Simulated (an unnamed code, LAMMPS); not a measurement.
# How settings change the result for amorphous polyisobutylene (as short chains C10H22) at 250 K (128 atoms)

Aim: see how far forces, energy, pressure and gap of amorphous polyisobutylene (as short chains C10H22) at 250 K (128 atoms) move when the settings change, and what each change costs. A setting counts as converged where the r.m.s. difference of forces stays under 1 % of the r.m.s. force.

Main program and level: unnamed code; Kohn-Sham DFT, PBE+D4, PAW (set soft_2), plane waves.

## 1. Set-up

The cell holds 128 atoms: 40 C and 88 H. Its edges and angles: a = 10.218 Å, b = 10.218 Å, c = 10.218 Å, α = 90.0°, β = 90.0°, γ = 90.0°. 4 polyisobutylene chains of 2 units with methyl end groups placed at random, at 0.886 g/cm³; overlaps pushed apart, then 20 ps at 800 K with MMFF94 bonds, angles, torsions, charges and radii (Halgren, J. Comput. Chem. 17, 490 (1996)) in harmonic and 12-6 forms. Snapshot after 30 ps at 250 K and fixed volume.

Limits known from the start: The network of contacts between molecules at the start is that of the classical potential that made the cell, and needn't be the one that DFT or experiment would give. The density was typed from a rule of thumb and may lie off the real one at this temperature. Only the Γ point is sampled in the main run, in a cell whose shortest periodic width is 10 Å.

## 2. The classical run that made the cell

A classical potential makes the cell, at a small fraction of what the same run would cost in DFT.

This step: classical MD, MMFF94 bonds, angles, torsions, charges and radii (Halgren, J. Comput. Chem. 17, 490 (1996)) in harmonic and 12-6 forms; charges of ions scaled by 0.8 (LAMMPS 22 Jul 2025 - Update 4).

File in.lmp:

```
# amorphous polyisobutylene
units real
atom_style full
boundary p p p
bond_style harmonic
angle_style harmonic
dihedral_style opls
improper_style harmonic
special_bonds lj 0 0 0.5 coul 0 0 0.75
read_data data.lmp
neigh_modify delay 0 every 1 check yes one 4000
comm_modify cutoff 12.0
timestep 0.5
thermo_style custom step time temp pe press density
thermo_modify norm yes
# push overlapping molecules apart
pair_style soft 2.6
pair_coeff * * 0.0
variable a equal ramp(1,60)
fix ad all adapt 1 pair soft a * * v_a
velocity all create 800 880683 mom yes dist gaussian
fix lim all nve/limit 0.03
fix lan all langevin 800 800 50 880684 zero yes
thermo 1000
run 3000 post no
unfix ad
pair_style lj/cut 9.0
pair_modify mix arithmetic tail yes
pair_coeff 1 1 0.0678 3.3680   # C
pair_coeff 2 2 0.0216 2.5400   # H
thermo 100
minimize 1e-5 1e-3 300 3000
reset_timestep 0
velocity all create 800 880685 mom yes dist gaussian
# [... 13 lines left out ...]
compute msd all msd com yes
thermo 7500
fix md all nvt temp 250 250 100
run 30000 post no
print "== T250: mean square displacement over the hold $(c_msd[4]:%.2f) A^2"
unfix md
uncompute msd
write_dump all custom T250.dump id type xs ys zs modify sort id
```

Run with:

```console
$ lmp -in in.lmp -log none -nocite
```

Numbers of over 12 decimals in the logs are rounded to 6 here.

What it wrote:

```text
LAMMPS (22 Jul 2025 - Update 4)
Reading data file ...
  orthogonal box = (0 0 0) to (10.21753 10.21753 10.21753)
  128 atoms
  orthogonal box = (0 0 0) to (10.21753 10.21753 10.21753)
  124 bonds
  240 angles
  324 dihedrals
WARNING: Bond/angle/dihedral extent > half of periodic box length
   Step          Time           Temp          PotEng         Press         Density
         0   0              800            1.1040703     -11734.644      0.88599946
      1000   500            569.05535      4.058181       65582.709      0.88599946
      2000   1000           630.94552      4.2573623      90783.66       0.88599946
      3000   1500           590.86664      3.8297087      83635.986      0.88599946
WARNING: Bond/angle/dihedral extent > half of periodic box length
[... 30 lines left out ...]
WARNING: Bond/angle/dihedral extent > half of periodic box length
   Step          Time           Temp          PotEng         Press         Density
[... 4 lines left out ...]
WARNING: Bond/angle/dihedral extent > half of periodic box length
WARNING: Bond/angle/dihedral extent > half of periodic box length
   Step          Time           Temp          PotEng         Press         Density
[... 2 lines left out ...]
     52500   51500          278.52184      0.91745402    -4726.7778      0.88599946
     60000   59000          246.83432      0.82756112    -2623.4494      0.88599946
     67500   66500          247.60573      0.82728656    -8046.9777      0.88599946
     72000   71000          235.97033      0.8793371      8817.2771      0.88599946
WARNING: Bond/angle/dihedral extent > half of periodic box length
== T250: mean square displacement over the hold 2.50 A^2
```

The input also reads data.lmp (atoms, bonds and types; not printed here).

## 3. Plane-wave single point

This run is the reference for what follows, at a cutoff of 420 eV.

File input.yaml:

```yaml
crystal:
  lattice:
    - [10.21753, 0.0, 0.0]
    - [0.0, 10.21753, 0.0]
    - [0.0, 0.0, 10.21753]
  atoms:
    - { symbol: C, position: [0.05906, 0.48441, 0.64336] }
    - { symbol: C, position: [0.91755, 0.48846, 0.60066] }
    - { symbol: C, position: [0.8663, 0.63046, 0.58915] }
    - { symbol: C, position: [0.94206, 0.69226, 0.47788] }
    - { symbol: C, position: [0.90249, 0.71294, 0.70461] }
    - { symbol: C, position: [0.7151, 0.64014, 0.57645] }
    - { symbol: C, position: [0.64198, 0.54367, 0.4839] }
    - { symbol: C, position: [0.70458, 0.52933, 0.35332] }
    - { symbol: C, position: [0.62053, 0.4107, 0.54629] }
    - { symbol: C, position: [0.5092, 0.61333, 0.45143] }
    - { symbol: H, position: [0.07928, 0.5431, 0.72928] }
    - { symbol: H, position: [0.07436, 0.38877, 0.68531] }
    - { symbol: H, position: [0.12962, 0.49849, 0.5702] }
    - { symbol: H, position: [0.85663, 0.45279, 0.67396] }
    - { symbol: H, position: [0.89812, 0.42497, 0.51874] }
    - { symbol: H, position: [0.90554, 0.78979, 0.46013] }
    - { symbol: H, position: [0.04526, 0.70701, 0.50479] }
    - { symbol: H, position: [0.93592, 0.64565, 0.38633] }
    - { symbol: H, position: [0.83788, 0.79648, 0.71801] }
    - { symbol: H, position: [0.88002, 0.65095, 0.79381] }
    - { symbol: H, position: [0.01153, 0.73508, 0.6983] }
    - { symbol: H, position: [0.67078, 0.62466, 0.67291] }
    - { symbol: H, position: [0.69043, 0.73988, 0.54644] }
    - { symbol: H, position: [0.72928, 0.62369, 0.31898] }
    - { symbol: H, position: [0.63244, 0.4917, 0.2843] }
    - { symbol: H, position: [0.79266, 0.46624, 0.35534] }
    - { symbol: H, position: [0.70288, 0.35222, 0.58013] }
    - { symbol: H, position: [0.57213, 0.34834, 0.47306] }
    - { symbol: H, position: [0.55885, 0.41015, 0.63174] }
    - { symbol: H, position: [0.45599, 0.63951, 0.53781] }
    - { symbol: H, position: [0.44921, 0.54601, 0.39891] }
    - { symbol: H, position: [0.51065, 0.69622, 0.38634] }
    [... 90 atom lines left out ...]
    - { symbol: H, position: [0.62421, 0.41311, 0.05304] }
    - { symbol: H, position: [0.63721, 0.56519, 0.97026] }
    - { symbol: H, position: [0.63991, 0.4268, 0.87425] }
    - { symbol: H, position: [0.31034, 0.5897, 0.81272] }
    - { symbol: H, position: [0.4538, 0.66863, 0.84747] }
    - { symbol: H, position: [0.4602, 0.54447, 0.74338] }
kpoints:
  mp_grid: { grid: [1, 1, 1] }
hamiltonian:
  xc: pbe
  dispersion: d4
scf:
  occupations: { method: fermi_dirac, width: 0.05 }
output:
  forces: true
  stress: true
  populations: true
  dos:
    method: { smearing: { sigma: 0.1 } }
    de: 0.1
    projected: { site_lists: { C: [C], H: [H] } }
  eigenvalues: true
  write_density: true
  write_potential: true
  volumetric_format: npy
```

Run with:

```console
$ dft run input.yaml --threads 4 --pin off --max-ram 8192MiB --backend cpu --events-out ev --progress --plain --runs-dir out
```

What it wrote:

```text
Engine: dft, aarch64-unknown-linux-gnu
Pseudopotentials: kind: paw
Pseudopotential: C, paw, valence charge 4, recommended cutoff 420 eV (normal), C.paw
Pseudopotential: H, paw, valence charge 1, recommended cutoff 420 eV (normal), H.paw
[... 5 lines on functional and potentials left out ...]
Crystal: 128 atoms, lattice volume = 1066.689 Å³
Basis set: ecut = 420 eV, 20815 PW (Γ), exchange–correlation on 144×144×144 points (8 copies of the dense FFT grid, shifted against one another)
Bands: 252, of which v1, the nominal top of the filled ones, is band 124 counted from 1 (123 counted from 0)
Symmetry: 1 space group operations
Space group: P1 (ITA 1), of the structure as read, at distance tolerance 1.0e-4 Å
k-points: 1
[... 5 lines on functional and potentials left out ...]
Initial density: superposition of atomic densities (neutral atoms: chi_scale 0, normalization atom), corrected by the library's trained network
Initial wavefunctions: pseudopotential atomic-orbital guess
Functional: x = pbe(κ = 0.804, μ = 0.219515), c = pbe(β = 0.066725)
SCF iter   1: F=—  HF=-11458.048043 eV  |F-HF|=—  |Δ(HF+E_count)|=         —  Δρ=4.64e-3  dr2=2.26e-1  ethr=1.77e-3  ⟨swp⟩=6.0  Hψ=1194  notcnv=0  defer=34
preconditioner: auto → Resta (q_TF=auto, 2.139 Å⁻¹)  ε∞=2.3  [insulator: Δε(μ)=5.661 eV  Ē_g=15.807 eV  σ=0.050 eV  W_gap=1.00  n_scr=178 (ndim 8)  ℏωp=17.9 eV  f_vac=0.161  D(μ)=0.00/eV (n_scr^D=0)  ε∞_Penn≈2.3]
SCF iter   2: F=—  HF=-11458.025566 eV  |F-HF|=—  |Δ(HF+E_count)|=   2.25e-2  Δρ=1.83e-3  dr2=3.48e-2  ethr=9.11e-5  ⟨swp⟩=3.0  Hψ=423  notcnv=0  defer=119
SCF iter   3: F=—  HF=-11458.038495 eV  |F-HF|=—  |Δ(HF+E_count)|=   1.29e-2  Δρ=6.56e-4  dr2=4.98e-3  ethr=1.40e-5  ⟨swp⟩=3.0  Hψ=266  notcnv=0  defer=119
SCF iter   4: F=—  HF=-11458.042012 eV  |F-HF|=—  |Δ(HF+E_count)|=   3.52e-3  Δρ=1.50e-4  dr2=3.16e-4  ethr=2.01e-6  ⟨swp⟩=2.0  Hψ=230  notcnv=0  defer=119
SCF iter   5: F=—  HF=-11458.042302 eV  |F-HF|=—  |Δ(HF+E_count)|=   2.90e-4  Δρ=5.79e-5  dr2=4.85e-5  ethr=1.28e-7  ⟨swp⟩=2.0  Hψ=257  notcnv=0  defer=119
SCF iter   6: F=—  HF=-11458.043138 eV  |F-HF|=—  |Δ(HF+E_count)|=   8.36e-4  Δρ=1.47e-5  dr2=2.35e-6  ethr=1.95e-8  ⟨swp⟩=2.0  Hψ=348  notcnv=0  defer=119
SCF iter   7: F=—  HF=-11458.043139 eV  |F-HF|=—  |Δ(HF+E_count)|=   1.11e-6  Δρ=4.19e-6  dr2=2.11e-7  ethr=9.49e-10  ⟨swp⟩=2.0  Hψ=256  notcnv=0  defer=119
SCF iter   8: F=-11458.043139 eV  HF=-11458.043139 eV  |F-HF|=1.04e-8  |Δ(HF+E_count)|=   6.12e-8  Δρ=1.60e-6  dr2=3.24e-8  ethr=4.03e-11  ⟨swp⟩=19.0  Hψ=2212  notcnv=0
SCF 1 converged in 8 iterations: F = -11458.043139 eV  dr2 = 3.24e-8
  greatest PAW one-centre occupation: 0.669 electrons in one spin orbital (limit 2), on the C atom at site 68 (counted from 0), in its partial waves of l = 0
WARN: The input density's exchange-correlation potential varies sharply where the density is thin. Do not read a vacuum level from v_tot or v_xc, or from such a field of the output density. On a cell that repeats whose density bears no net charge and no dipole along the vacuum's axis use v_es (v_loc + v_h of the components); [...]
SCF converged after 8 iterations
Free energy (F): -11458.043139 eV
Harris-Foulkes:  -11458.043139 eV  (|F-HF|=1.04e-8)
Internal energy: -11458.043139 eV  (E = F + TS)
E sigma→0 (E₀):  -11458.043139 eV
Fermi energy:    1.158663 eV
--- Per-component energies (eV) ---
  E_band       = -1660.541350
  E_kinetic    = 4930.097791
  E_local      = -14134.908566  (includes V_loc(G=0)·N_el)
  E_nonlocal   = 1236.802788
  E_hartree    = 5042.781689
  E_xc         = -2743.439967
  E_vxc        = -3438.757571  (∫ρ·V_xc dr)
  E_paw        = -4027.746000  (= ΣΔE_a)
  E_vpaw       = -339.220097  (= ΣTr[D̂ρ^β])
  E_aug_tail   = -0.122108  (compensation charges beyond the density's cutoff)
  E_ewald      = -1755.469322
  E_disp       = -6.039445  (pairwise vdW)
  E_smearing   = -0.000000  (= −TS)
  E_closure    = 0.000000  (closes the sum)
  Σ components = -11458.043139   (vs F -11458.043139, Δ=0.00e0)
--- Forces (eV/Å), atoms counted from 1 ---
  atom   1  C     -1.00988857    -1.16302065     1.40913179
  atom   2  C      0.48060051     1.79940755     0.26051809
  atom   3  C     -0.10950491    -0.10191905    -1.57567645
  atom   4  C      0.09433272     1.19797281     0.24684586
  atom   5  C      0.82492015    -1.25180327     1.98136613
  atom   6  C      0.36608500    -0.84756044    -0.45553198
  atom   7  C     -0.47986900     1.49360643     0.60096267
  atom   8  C      0.61785915    -1.18389015    -0.34654188
  atom   9  C     -0.65948445    -0.80168725    -0.50973422
  atom  10  C      0.35783582    -1.14769770     0.60243398
  atom  11  H      0.02918368     0.73732715     0.01859380
  atom  12  H      0.39864096    -0.95627145    -0.07371193
  atom  13  H      1.08844410     0.44093778    -1.23085125
  atom  14  H     -0.90040279    -1.26502527     1.90463833
[...]
atom 127  H      0.40293381     1.24208025     0.53235811
  atom 128  H     -0.26207203    -0.45003249     0.15421431
  max |Σ_I F_I| component: 1.95e-5 eV/Å
--- Stress (GPa, compression-positive) ---
        2.167570       0.512272      -0.751611
        0.512271       4.153563       0.583478
       -0.751611       0.583479       3.870799
  P = ⅓ Tr σ = 3.3973 GPa (33.973 kbar)
--- Band table (eV) ---
  k-point 0: bands = ["-16.1358", "-16.0816", "-16.0628", "-15.8502", [... 236 levels ...], "12.1050", "12.1582", "12.1767", "12.2711", "12.3379", "12.3757", "12.4606", "12.5206", "12.5647", "12.6123", "12.7397", "12.7505"]
--- Löwdin populations: 128 sites ---
  site symbol       q [e]
     0      C      4.4762
     1      C      4.2839
     2      C      3.9114
[...]
127      H      0.8421
  spilling = 0.010804 (of n_electrons = 248.000000)
```

It took 12 s on 4 threads of Arm Neoverse V2, shared host; peak memory 1.1 GiB.

The program notes that the exchange-correlation potential is rough where the density is thin.

Read from the output:

| Property | Result |
| --- | --- |
| free energy | -11458.0431 eV |
| free energy per atom | -89.5160 eV/atom |
| SCF cycles | 8 |
| pressure | 3.397 GPa |
| r.m.s. force component | 0.7408 eV/Å |
| longest force | 3.136 eV/Å |
| Fermi energy | 1.159 eV |
| gap (highest filled to lowest empty level) | 5.688 eV |
| spilling of the projection | 0.0108 |

The r.m.s. force component of 0.74 eV/Å and the pressure of 3.4 GPa set the scale for the differences below.

## 4. K-mesh 2×2×2

A denser mesh tests the sampling of the Brillouin zone.

input.yaml, as its differences from that of step 3:

```diff
@@ -8,3 +8,3 @@
 kpoints:
-  mp_grid: { grid: [1, 1, 1] }
+  mp_grid: { grid: [2, 2, 2] }
 hamiltonian:
@@ -23,4 +23 @@
   eigenvalues: true
-  write_density: true
-  write_potential: true
-  volumetric_format: npy
```

What it wrote:

```text
[...]
Crystal: 128 atoms, lattice volume = 1066.689 Å³
Basis set: ecut = 420 eV, 20815 PW (Γ), exchange–correlation on 144×144×144 points (8 copies of the dense FFT grid, shifted against one another)
Bands: 252, of which v1, the nominal top of the filled ones, is band 124 counted from 1 (123 counted from 0)
Symmetry: 1 space group operations
[...]
k-points: 8
[...]
SCF iter   1: F=—  HF=-11458.095506 eV  |F-HF|=—  |Δ(HF+E_count)|=         —  Δρ=4.65e-3  dr2=2.28e-1  ethr=1.77e-3  ⟨swp⟩=6.0  Hψ=9597  notcnv=0  defer=275
[...]
SCF iter   7: F=—  HF=-11458.089761 eV  |F-HF|=—  |Δ(HF+E_count)|=   1.13e-6  Δρ=4.21e-6  dr2=2.15e-7  ethr=9.68e-10  ⟨swp⟩=2.0  Hψ=2024  notcnv=0  defer=974
SCF iter   8: F=-11458.089761 eV  HF=-11458.089761 eV  |F-HF|=1.07e-8  |Δ(HF+E_count)|=   6.54e-8  Δρ=1.61e-6  dr2=3.30e-8  ethr=4.03e-11  ⟨swp⟩=14.4  Hψ=13165  notcnv=0
SCF 1 converged in 8 iterations: F = -11458.089761 eV  dr2 = 3.30e-8
[...]
SCF converged after 8 iterations
Free energy (F): -11458.089761 eV
[...]
Internal energy: -11458.089761 eV  (E = F + TS)
E sigma→0 (E₀):  -11458.089761 eV
Fermi energy:    1.215435 eV
[...]
Σ components = -11458.089761   (vs F -11458.089761, Δ=0.00e0)
--- Forces (eV/Å), atoms counted from 1 ---
  atom   1  C     -1.01381317    -1.16350978     1.40569440
  atom   2  C      0.48560331     1.79167421     0.27176735
  atom   3  C     -0.11062058    -0.10109500    -1.57411480
  atom   4  C      0.09344062     1.20340425     0.25343253
[...]
atom 128  H     -0.25770008    -0.44980581     0.14848540
  max |Σ_I F_I| component: 1.80e-5 eV/Å
--- Stress (GPa, compression-positive) ---
        2.179711       0.515515      -0.755005
        0.515515       4.128765       0.586218
       -0.755005       0.586219       3.861809
  P = ⅓ Tr σ = 3.3901 GPa (33.901 kbar)
--- Band table (eV; the first three rows and the last of 8) ---
[...]
--- Löwdin populations: 128 sites ---
  site symbol       q [e]
     0      C      4.4760
     1      C      4.2841
     2      C      3.9112
[...]
127      H      0.8421
  spilling = 0.010812 (of n_electrons = 248.000000)
```

It took 67 s on 4 threads; peak memory 5.4 GiB; 4.4 min of CPU time.

Forces differ from the reference by 5.4 meV/Å r.m.s., 0.73 % of their size, within a tolerance of 1 %; the energy by -0.36 meV/atom and the gap by -0.061 eV. It took 67 s and 8 cycles; the reference's time can't be set against it, since the two runs asked for unlike analyses.

## 5. Functional BLYP+D4

BLYP pairs Becke exchange with LYP correlation, a common choice for molecules and liquids; it tends to underbind solids. Besides, the parameters of the dispersion term change with the functional.

This step: Kohn-Sham DFT, BLYP+D4, PAW (set soft_2), plane waves (unnamed code).

input.yaml, the sections that differ from step 4:

```yaml
kpoints:
  mp_grid: { grid: [1, 1, 1] }
hamiltonian:
  xc: blyp
  dispersion: d4
output:
  forces: true
  stress: true
  populations: intrinsic
  dos:
    method: { smearing: { sigma: 0.15 } }
    de: 0.1
    projected: { site_lists: { C: [C], H: [H] } }
  eigenvalues: true
# crystal, scf: as in step 4
```

What it wrote:

```text
[...]
Crystal: 128 atoms, lattice volume = 1066.689 Å³
Basis set: ecut = 420 eV, 20815 PW (Γ), exchange–correlation on 144×144×144 points (8 copies of the dense FFT grid, shifted against one another)
Bands: 252, of which v1, the nominal top of the filled ones, is band 124 counted from 1 (123 counted from 0)
Symmetry: 1 space group operations
[...]
k-points: 1
[...]
SCF iter   1: F=—  HF=-11496.444835 eV  |F-HF|=—  |Δ(HF+E_count)|=         —  Δρ=9.52e-3  dr2=5.97e-1  ethr=1.77e-3  ⟨swp⟩=5.0  Hψ=1043  notcnv=0  defer=101
[...]
SCF iter   7: F=—  HF=-11496.282377 eV  |F-HF|=—  |Δ(HF+E_count)|=   1.28e-6  Δρ=5.78e-6  dr2=4.91e-7  ethr=3.11e-9  ⟨swp⟩=2.0  Hψ=256  notcnv=0  defer=119
SCF iter   8: F=-11496.282377 eV  HF=-11496.282377 eV  |F-HF|=2.64e-8  |Δ(HF+E_count)|=   1.78e-7  Δρ=2.44e-6  dr2=7.97e-8  ethr=4.03e-11  ⟨swp⟩=16.0  Hψ=1791  notcnv=0
SCF 1 converged in 8 iterations: F = -11496.282377 eV  dr2 = 7.97e-8
[...]
SCF converged after 8 iterations
Free energy (F): -11496.282377 eV
[...]
Internal energy: -11496.282377 eV  (E = F + TS)
E sigma→0 (E₀):  -11496.282377 eV
Fermi energy:    1.365591 eV
[...]
Σ components = -11496.282377   (vs F -11496.282377, Δ=0.00e0)
--- Forces (eV/Å), atoms counted from 1 ---
  atom   1  C     -0.69418101    -1.26585597     1.55303762
  atom   2  C      0.20800046     1.49156076     0.27406256
  atom   3  C     -0.10226692    -0.07457720    -1.59728526
  atom   4  C      0.23049136     1.34932829    -0.04811814
[...]
atom 128  H     -0.32347337    -0.42727442     0.24662983
  max |Σ_I F_I| component: 1.35e-4 eV/Å
--- Stress (GPa, compression-positive) ---
        2.132817       0.499650      -0.762545
        0.499650       3.974845       0.640447
       -0.762545       0.640446       3.777051
  P = ⅓ Tr σ = 3.2949 GPa (32.949 kbar)
--- Band table (eV) ---
[...]
--- intrinsic populations: 128 sites ---
  site symbol       q [e]
     0      C      4.5119
     1      C      4.3112
     2      C      3.9347
[...]
127      H      0.8584
  spilling = -0.000000 (of n_electrons = 248.000000)
```

The job ended after 11 s (4 threads; peak memory 1.1 GiB).

Forces differ from the reference by 118 meV/Å r.m.s., 16 % of their size; the pressure by -0.10 GPa and the gap by +0.072 eV.

(Continued in part 2 of 3.)

[Logs are printed without paths, hosts, clocks, repeated set-up lines and the standing remarks that a program may print on its own settings, such as how far it seeks lower states.]

[Hosts, paths, dates, database ids (printed as entryN), source tags and the programs' standing remarks are cut or masked in the printed files.]

[The MMFF94 radii named for the starting cell were scaled by 0.96; in molecules described by MMFF94, hydrogen bound to N, O or S took a small fixed 12-6 site in their place.]
